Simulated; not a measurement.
## Quasi-harmonic thermodynamics of YbSe (Fm-3m)

Wanted: α(T), C_P(T) and B(T) of YbSe in the quasi-harmonic approximation.

Main program and level: unnamed code; DFT PBEsol, scalar-relativistic, plane waves, PAW.

The database entry behind the starting cell is an old determination (1939), so it need not match the best structure at ambient conditions.

### Step 1. The structure

Symmetry: Fm-3m, No. 225, cubic system. Conventional cell: a = 5.867 Å, b = 5.867 Å, c = 5.867 Å, α = 90.00°, β = 90.00°, γ = 90.00°. Nearest to Yb lie 6 Se at 2.93 Å. Se has 6 Yb at 2.93 Å nearest. Farther neighbours and most contacts between anions are not listed.

### Step 2. A first coarse run

Before spending time, one coarse run tells the gap and the pressure of the starting cell.

The input, input.yaml:

```yaml
crystal:
  lattice:
    - [0.0, 2.9335, 2.9335]
    - [2.9335, 0.0, 2.9335]
    - [2.9335, 2.9335, 0.0]
  atoms:
    - { symbol: Yb, position: [0.0, 0.0, 0.0] }
    - { symbol: Se, position: [0.5, 0.5, 0.5] }
kpoints:
  mp_grid: { grid: [6, 6, 6] }
hamiltonian:
  xc: pbesol
scf:
  occupations: { method: gaussian, width: 0.1 }
output:
  forces: true
  stress: true
  eigenvalues: true
```

Run with:

```bash
$ dft run input.yaml --threads 2 --pin off --max-ram 5120MiB --backend cpu --events-out ev --progress --plain --runs-dir out
```

Numbers of over 12 decimals in the logs are rounded to 6 here.

The log of the run:

```text
Engine: dft, aarch64-unknown-linux-gnu
Pseudopotentials: kind: paw
Pseudopotential: Yb, paw, valence charge 24, recommended cutoff 420 eV (normal), Yb.paw
Pseudopotential: Se, paw, valence charge 16, recommended cutoff 420 eV (normal), Se.paw
Functional definition: PBEsol
  exchange = pbesol_x
  correlation = pbesol_c
Crystal: 2 atoms, lattice volume = 50.488 Å³
Basis set: ecut = 420 eV, 965 PW (Γ), exchange–correlation on 60×60×60 points (8 copies of the dense FFT grid, shifted against one another)
Bands: 24, of which v1, the nominal top of the filled ones, is band 20 counted from 1 (19 counted from 0)
Symmetry: 48 space group operations
Space group: Fm-3m (ITA 225), of the structure as read, at distance tolerance 3.7e-5 Å
k-points: 16 of 216
Non-local potential: Yb, projectors of the file, l = 0: 3, l = 1: 2, l = 2: 2, l = 3: 3
Non-local potential: Se, projectors of the file, l = 0: 2, l = 1: 2, l = 2: 3, l = 3: 1
PAW form: soft (Blöchl's): semilocal exchange-correlation on the pseudo side does not see the compensation charge
PAW frozen core: Yb, regenerated for the run's functional, and the local potential with it (the file was generated under x = pbe(κ = 0.804, μ = 0.219515), c = pbe(β = 0.066725))
PAW frozen core: Se, regenerated for the run's functional, and the local potential with it (the file was generated under x = pbe(κ = 0.804, μ = 0.219515), c = pbe(β = 0.066725))
PAW one-centre angular grid: Yb, 590 points (default); XC on 64 Gauss nodes
PAW one-centre angular grid: Se, 590 points (default); XC on 64 Gauss nodes
Initial density: superposition of atomic densities (neutral atoms: chi_scale 0, normalization atom), corrected by the library's trained network
Initial wavefunctions: pseudopotential atomic-orbital guess
Functional: x = pbesol(κ = 0.804, μ = 0.123457), c = pbesol(β = 0.046)
SCF iter   1: F=—  HF=-19104.662675 eV  |F-HF|=—  |Δ(HF+E_count)|=         —  Δρ=5.00e-3  dr2=1.70e-2  ethr=1.77e-3  ⟨swp⟩=5.4  Hψ=1565  notcnv=0
preconditioner: auto → LDOS  [insulator: Δε(μ)=0.116 eV  Ē_g=10.339 eV  σ=0.100 eV  W_gap=0.54  n_scr=14 (ndim 8)  ℏωp=27.7 eV  f_vac=0.012  D(μ)=1.30/eV (n_scr^D=14)  ε∞_Penn≈8.2  β→1.0]
SCF iter   2: F=—  HF=-19104.664561 eV  |F-HF|=—  |Δ(HF+E_count)|=   1.89e-3  Δρ=1.04e-2  dr2=5.10e-2  ethr=4.24e-5  ⟨swp⟩=2.8  Hψ=1017  notcnv=0
preconditioner: auto → none  [insulator: Δε(μ)=0.102 eV  Ē_g=10.253 eV  σ=0.100 eV  W_gap=0.52  n_scr=14 (ndim 8)  ℏωp=27.7 eV  f_vac=0.008  D(μ)=2.01/eV (n_scr^D=14)  ε∞_Penn≈8.3  β→0.5]
SCF iter   3: F=—  HF=-19104.656536 eV  |F-HF|=—  |Δ(HF+E_count)|=   8.03e-3  Δρ=6.64e-3  dr2=1.83e-2  ethr=4.24e-5  ⟨swp⟩=2.2  Hψ=775  notcnv=0
SCF iter   4: F=—  HF=-19104.654352 eV  |F-HF|=—  |Δ(HF+E_count)|=   2.18e-3  Δρ=1.99e-3  dr2=1.61e-3  ethr=4.24e-5  ⟨swp⟩=1.0  Hψ=512  notcnv=0
SCF iter   5: F=—  HF=-19104.654209 eV  |F-HF|=—  |Δ(HF+E_count)|=   1.43e-4  Δρ=7.27e-4  dr2=1.76e-4  ethr=4.02e-6  ⟨swp⟩=2.0  Hψ=587  notcnv=0
SCF iter   6: F=—  HF=-19104.654114 eV  |F-HF|=—  |Δ(HF+E_count)|=   9.46e-5  Δρ=1.05e-4  dr2=2.37e-6  ethr=4.39e-7  ⟨swp⟩=2.3  Hψ=685  notcnv=0
SCF iter   7: F=—  HF=-19104.654092 eV  |F-HF|=—  |Δ(HF+E_count)|=   2.20e-5  Δρ=2.16e-5  dr2=1.62e-7  ethr=5.91e-9  ⟨swp⟩=3.1  Hψ=919  notcnv=0
SCF iter   8: F=-19104.654093 eV  HF=-19104.654093 eV  |F-HF|=5.06e-8  |Δ(HF+E_count)|=   4.00e-7  Δρ=3.33e-6  dr2=3.29e-9  ethr=2.50e-10  ⟨swp⟩=6.9  Hψ=2070  notcnv=0
SCF 1 converged in 8 iterations: F = -19104.654093 eV  dr2 = 3.29e-9
  greatest PAW one-centre occupation: 1.000 electrons in one spin orbital (limit 2), on the Se atom at site 1 (counted from 0), in its partial waves of l = 2
SCF converged after 8 iterations
Free energy (F): -19104.654093 eV
Harris-Foulkes:  -19104.654093 eV  (|F-HF|=5.06e-8)
Internal energy: -19104.646305 eV  (E = F + TS)
E sigma→0 (E₀):  -19104.650199 eV
Entropy (-TS):   -0.007788 eV (-3.894 meV/atom)
Fermi energy:    12.446601 eV
--- Per-component energies (eV) ---
  E_band       = -285.029926
  E_kinetic    = 475.817728
  E_local      = -8177.301425  (includes V_loc(G=0)·N_el)
  E_nonlocal   = -37.569935
  E_hartree    = 3712.446184
  E_xc         = -267.013602
  E_vxc        = -303.054601  (∫ρ·V_xc dr)
  E_paw        = -9104.943425  (= ΣΔE_a)
  E_vpaw       = 332.191960  (= ΣTr[D̂ρ^β])
  E_aug_tail   = -0.000590  (compensation charges beyond the density's cutoff)
  E_ewald      = -5708.218885
  E_core_change = 2.137644  (= ΣΔE_core)
  E_smearing   = -0.007788  (= −TS)
  E_closure    = -0.000000  (closes the sum)
  Σ components = -19104.654093   (vs F -19104.654093, Δ=0.00e0)
--- Forces (eV/Å), atoms counted from 1 ---
  atom   1  Yb    -0.00000000     0.00000000     0.00000000
  atom   2  Se     0.00000000    -0.00000000     0.00000000
  max |Σ_I F_I| component: 1.59e-29 eV/Å
--- Stress (GPa, compression-positive) ---
       -3.617554      -0.000000       0.000000
        0.000000      -3.617554      -0.000000
       -0.000000       0.000000      -3.617554
  P = ⅓ Tr σ = -3.6176 GPa (-36.176 kbar)
--- Band table (eV; the first three rows and the last of 16) ---
  k-point 0: bands = [... 16 lower, 12.2199, 12.4800, 12.4800, 12.4800, 13.0985, 14.0486, 14.0486, 14.0486]
  k-point 1: bands = [... 16 lower, 12.2207, 12.2730, 12.3197, 12.3197, 13.8172, 14.5561, 14.5561, 15.0889]
  k-point 2: bands = [... 16 lower, 12.2072, 12.2072, 12.2139, 12.2221, 14.3371, 15.7687, 15.7687, 16.9974]
  k-point 15: bands = [... 16 lower, 12.1740, 12.1827, 12.2123, 12.2522, 13.6492, 15.4010, 16.3874, 17.3626]
```

It took 0.92 s on 2 threads of Arm Neoverse V2, shared host; peak memory 0.31 GiB.

This step gave:

```
pressure          : -3.618 GPa
volume per atom   : 25.24 Å³
gap on the k-mesh : 0 eV
```

The start is under -3.6 GPa at this level and looks like a metal on this mesh.

### Step 3. Finding the static equilibrium

Phonons are second derivatives about a minimum, so cell and atoms are relaxed first, inside the symmetry of the start.

input.yaml, the sections that differ from step 2:

```yaml
kpoints:
  mp_grid: { grid: [12, 12, 12] }
relax:
  adjacent_minimum: "off"
  f_tol: 0.005
  max_steps: 80
  cell: { stress_tol: 0.05 }
# crystal, hamiltonian, scf, output: as in step 2
```

The log of the run:

```text
[...]
Crystal: 2 atoms, lattice volume = 50.488 Å³
Basis set: ecut = 420 eV, 965 PW (Γ), exchange–correlation on 60×60×60 points (8 copies of the dense FFT grid, shifted against one another)
Bands: 24, of which v1, the nominal top of the filled ones, is band 20 counted from 1 (19 counted from 0)
Symmetry: 48 space group operations
[...]
k-points: 72 of 1728
[...]
SCF iter   1: F=—  HF=-19104.663905 eV  |F-HF|=—  |Δ(HF+E_count)|=         —  Δρ=5.63e-3  dr2=2.03e-2  ethr=1.77e-3  ⟨swp⟩=5.4  Hψ=7142  notcnv=0
[...]
SCF iter   9: F=-19104.654578 eV  HF=-19104.654578 eV  |F-HF|=6.91e-10  |Δ(HF+E_count)|=   1.60e-8  Δρ=3.93e-6  dr2=8.05e-9  ethr=2.50e-10  ⟨swp⟩=7.0  Hψ=9268  notcnv=0
SCF 1 converged in 9 iterations: F = -19104.654578 eV  dr2 = 8.05e-9
[...]
relax step   1: F+E_penalty+E_count = -19104.65457782 eV  Δ(F+E_penalty+E_count) = +0.000e0 eV  max|allowed force component| = 5.128e-30 eV/Å  Δτ_max = 0.0000 Å  P = -3.587 GPa  Ω = 50.488 Å³  (9 SCF iters, dr2 threshold 1.00e-7 eV, accepted)
Crystal: 2 atoms, lattice volume = 45.730 Å³
Basis set: ecut = 420 eV, 893 PW (Γ), exchange–correlation on 60×60×60 points (8 copies of the dense FFT grid, shifted against one another)
[...]
iter 1 solved again at ethr=5.34e-4 eV; its pass at ethr=3.10e-3 eV (dr2=2.14e-1 eV) is discarded
[...]
SCF iter   8: F=-19104.690915 eV  HF=-19104.690915 eV  |F-HF|=7.39e-8  |Δ(HF+E_count)|=   1.11e-7  Δρ=1.25e-5  dr2=7.22e-8  ethr=5.00e-10  ⟨swp⟩=7.7  Hψ=10056  notcnv=0
SCF 2 converged in 8 iterations: F = -19104.690915 eV  dr2 = 7.22e-8
relax step   2: F+E_penalty+E_count = -19104.69091512 eV  Δ(F+E_penalty+E_count) = -3.634e-2 eV  max|allowed force component| = 5.128e-30 eV/Å  Δτ_max = 0.0000 Å  P = +1.719 GPa  Ω = 45.730 Å³  energy of the carried Pulay correction = +1.296e-3 eV  (8 SCF iters, dr2 threshold 2.00e-7 eV, accepted)
Crystal: 2 atoms, lattice volume = 47.170 Å³
Basis set: ecut = 420 eV, 941 PW (Γ), exchange–correlation on 60×60×60 points (8 copies of the dense FFT grid, shifted against one another)
[...]
SCF iter   7: F=-19104.697035 eV  HF=-19104.697035 eV  |F-HF|=8.51e-10  |Δ(HF+E_count)|=   1.08e-7  Δρ=9.68e-6  dr2=3.01e-8  ethr=3.60e-10  ⟨swp⟩=5.9  Hψ=7790  notcnv=0
SCF 3 converged in 7 iterations: F = -19104.697035 eV  dr2 = 3.01e-8
relax step   3: F+E_penalty+E_count = -19104.69703477 eV  Δ(F+E_penalty+E_count) = -6.120e-3 eV  max|allowed force component| = 1.315e-30 eV/Å  Δτ_max = 0.0000 Å  P = -0.209 GPa  Ω = 47.170 Å³  energy of the carried Pulay correction = +8.812e-4 eV  (7 SCF iters, dr2 threshold 2.00e-7 eV, accepted)
[...]
relax step   4: F+E_penalty+E_count = -19104.69718997 eV  Δ(F+E_penalty+E_count) = -1.552e-4 eV  max|allowed force component| = 6.442e-30 eV/Å  Δτ_max = 0.0000 Å  P = -0.010 GPa  Ω = 47.009 Å³  energy of the carried Pulay correction = +9.265e-4 eV  (6 SCF iters, dr2 threshold 1.09e-7 eV, accepted)
[...]
SCF iter   7: F=-19104.696432 eV  HF=-19104.696432 eV  |F-HF|=1.46e-11  |Δ(HF+E_count)|=  2.91e-11  Δρ=1.54e-7  dr2=1.20e-11  ethr=1.00e-12  ⟨swp⟩=7.2  Hψ=10298  notcnv=0
SCF 5 converged in 7 iterations: F = -19104.696432 eV  dr2 = 1.20e-11
relax step   5: F+E_penalty+E_count = -19104.69643214 eV  Δ(F+E_penalty+E_count) = +7.578e-4 eV  max|allowed force component| = 3.418e-30 eV/Å  Δτ_max = 0.0000 Å  P = -0.026 GPa  Ω = 47.009 Å³  stress off target by 2.60e-2 GPa  SCF on the basis re-selected at this cell (its energy is not comparable with the rows above)  (7 SCF iters)
basis re-selected at this cell: Δ(F+E_penalty+E_count) = +7.578e-4 eV, ΔP = -0.016 GPa vs the last step (what re-selecting the basis moved, of the pressure what is left beyond the Pulay correction that the steps carried, after the strain that the cell walked since its last selection, with what the two solves' SCF thresholds leave and, on support functions, any second-order correction that the steps lacked; it is no m [...]
SCF converged after 7 iterations
Free energy (F): -19104.696432 eV
[...]
Internal energy: -19104.691246 eV  (E = F + TS)
E sigma→0 (E₀):  -19104.693839 eV
Entropy (-TS):   -0.005187 eV (-2.593 meV/atom)
Fermi energy:    13.492426 eV
[...]
--- Stress (GPa, compression-positive) ---
       -0.025959      -0.000000      -0.000000
       -0.000000      -0.025959      -0.000000
       -0.000000      -0.000000      -0.025959
  P = ⅓ Tr σ = -0.0260 GPa (-0.260 kbar)
--- Band table (eV; the first three rows and the last of 72) ---
  k-point 0: bands = [... 16 lower, 13.2328, 13.5583, 13.5583, 13.5583, 14.6141, 15.0319, 15.0319, 15.0319]
  k-point 1: bands = [... 16 lower, 13.2331, 13.4188, 13.4775, 13.4775, 14.8875, 15.1889, 15.1889, 15.3850]
  k-point 2: bands = [... 16 lower, 13.2337, 13.2980, 13.3496, 13.3496, 14.9942, 15.5835, 15.5835, 16.5256]
  k-point 71: bands = [... 16 lower, 13.1740, 13.1933, 13.2278, 13.2536, 16.0946, 16.0946, 16.8348, 18.7578]
--- Relaxed structure (4 steps of the walk, 4 accepted, 1 SCFs on fresh bases) ---
  F+E_penalty+E_count = -19104.69643214 eV   max|allowed force component| = 3.418e-30 eV/Å   (the final SCF, on the basis selected at the relaxed cell)
  cell:  # Å, volume = 47.0093 Å³
    - [0, 2.864516, 2.864516]
    - [2.864516, 0, 2.864516]
    - [2.864516, 2.864516, 0]
  atoms:
    - { symbol: Yb, position: [0, 0, 0] }
    - { symbol: Se, position: [0.500000, 0.500000, 0.500000] }
```

Wall time 14 s (2 threads); peak memory 0.4 GiB; 27 s of CPU time.

Step by step:

```tsv
step	energy less that of the first step (eV)	largest force component (eV/Å)	pressure (GPa)	volume (Å³)
1	0.0000	0.0000	-3.59	50.49
2	-0.0363	0.0000	1.72	45.73
3	-0.0425	0.0000	-0.21	47.17
4	-0.0426	0.0000	-0.01	47.01
5*	-0.0419	0.0000	-0.03	47.01
```

Relaxation steps marked * repeat the geometry before them on a plane-wave basis chosen anew for their cell, so energy and pressure can jump there.

Forces are held to the 48 operations that the run works with; a distortion that breaks them can't arise in this run.

```tsv
conventional cell, symmetrised	before	after	change
a (Å)	5.867	5.729	-2.4 %
b (Å)	5.867	5.729	-2.4 %
c (Å)	5.867	5.729	-2.4 %
volume (Å³/atom)	25.24	23.50	-6.9 %
```

Final coordinates:

```xyz
2
Lattice="0.0000 2.8645 2.8645 2.8645 0.0000 2.8645 2.8645 2.8645 0.0000" Properties=species:S:1:pos:R:3 pbc="T T T"
Yb    0.0000    0.0000    0.0000
Se    2.8645    2.8645    2.8645
```

Numbers from this step:

```yaml
pressure: -0.02596 GPa
volume_per_atom: 23.50 Å³
```

The relaxation ends with a pressure of -0.03 GPa.

### Step 4. Tight relaxation

The thresholds are tightened for a last relaxation ahead of the phonons, and where mesh or smearing change with them the cell follows.

input.yaml, the sections that differ from step 3:

```yaml
crystal:
  lattice:
    - [0.0, 2.864515503, 2.864515503]
    - [2.864515503, 0.0, 2.864515503]
    - [2.864515503, 2.864515503, 0.0]
  atoms:
    - { symbol: Yb, position: [0.0, 0.0, 0.0] }
    - { symbol: Se, position: [0.5, 0.5, 0.5] }
scf:
  occupations: { method: methfessel_paxton, width: 0.15 }
relax:
  adjacent_minimum: "off"
  f_tol: 0.001
  max_steps: 60
  cell: { stress_tol: 0.01 }
# kpoints, hamiltonian, output: as in step 3
```

The log of the run:

```text
[...]
Crystal: 2 atoms, lattice volume = 47.009 Å³
Basis set: ecut = 420 eV, 941 PW (Γ), exchange–correlation on 60×60×60 points (8 copies of the dense FFT grid, shifted against one another)
Bands: 24, of which v1, the nominal top of the filled ones, is band 20 counted from 1 (19 counted from 0)
Symmetry: 48 space group operations
[...]
k-points: 72 of 1728
[...]
k-point 71: bands = [... 16 lower, 13.3130, 13.3250, 13.3816, 13.3977, 16.2180, 16.2180, 16.9779, 18.9132]
--- Relaxed structure (3 steps of the walk, 3 accepted, 1 SCFs on fresh bases) ---
[...]
cell:  # Å, volume = 46.6646 Å³
    - [0, 2.857498, 2.857498]
    - [2.857498, 0, 2.857498]
    - [2.857498, 2.857498, 0]
  atoms:
    - { symbol: Yb, position: [0, 0, 0] }
    - { symbol: Se, position: [0.500000, 0.500000, 0.500000] }
[key lines of the parts left out:]
SCF converged after 8 iterations
Free energy (F): -19104.667616 eV
Fermi energy:    13.513143 eV
P = ⅓ Tr σ = -0.0050 GPa (-0.050 kbar)
```

The job ended after 11 s (2 threads; peak memory 0.38 GiB; 21 s of CPU time).

Step by step:

```tsv
step	energy less that of the first step (eV)	largest force component (eV/Å)	pressure (GPa)	volume (Å³)
1	0.0000	0.0000	-0.44	47.01
2	-0.0005	0.0000	0.25	46.47
3	-0.0006	0.0000	0.00	46.66
4*	-0.0005	0.0000	-0.01	46.66
```

Relaxation steps marked * repeat the geometry before them on a plane-wave basis chosen anew for their cell, so energy and pressure can jump there.

The run keeps the 48 symmetry operations that it works with, so distortions that break them were not tested.

```tsv
conventional cell, symmetrised	before	after	change
a (Å)	5.729	5.715	-0.2 %
b (Å)	5.729	5.715	-0.2 %
c (Å)	5.729	5.715	-0.2 %
volume (Å³/atom)	23.50	23.33	-0.7 %
```

Final coordinates:

```xyz
2
Lattice="0.0000 2.8575 2.8575 2.8575 0.0000 2.8575 2.8575 2.8575 0.0000" Properties=species:S:1:pos:R:3 pbc="T T T"
Yb    0.0000    0.0000    0.0000
Se    2.8575    2.8575    2.8575
```

Numbers from this step:

```yaml
pressure: -0.005017 GPa
volume_per_atom: 23.33 Å³
```

The residual pressure is -0.0050 GPa, small enough for phonons.

(Continued in part 2 of 2.)

[Logs are printed without paths, hosts, clocks, repeated set-up lines and the standing remarks that a program may print on its own settings, such as how far it seeks lower states.]

[Hosts, paths, dates, database ids (printed as entryN), source tags and the programs' standing remarks are cut or masked in the printed files.]

[A step with changed settings may run another functional than the one named; its input shows which.]

[Pressures of single members of a volume series are the stress at the run's cutoff; with an incomplete basis they can lie off −dE/dV of the same runs, and they are not shown converged.]
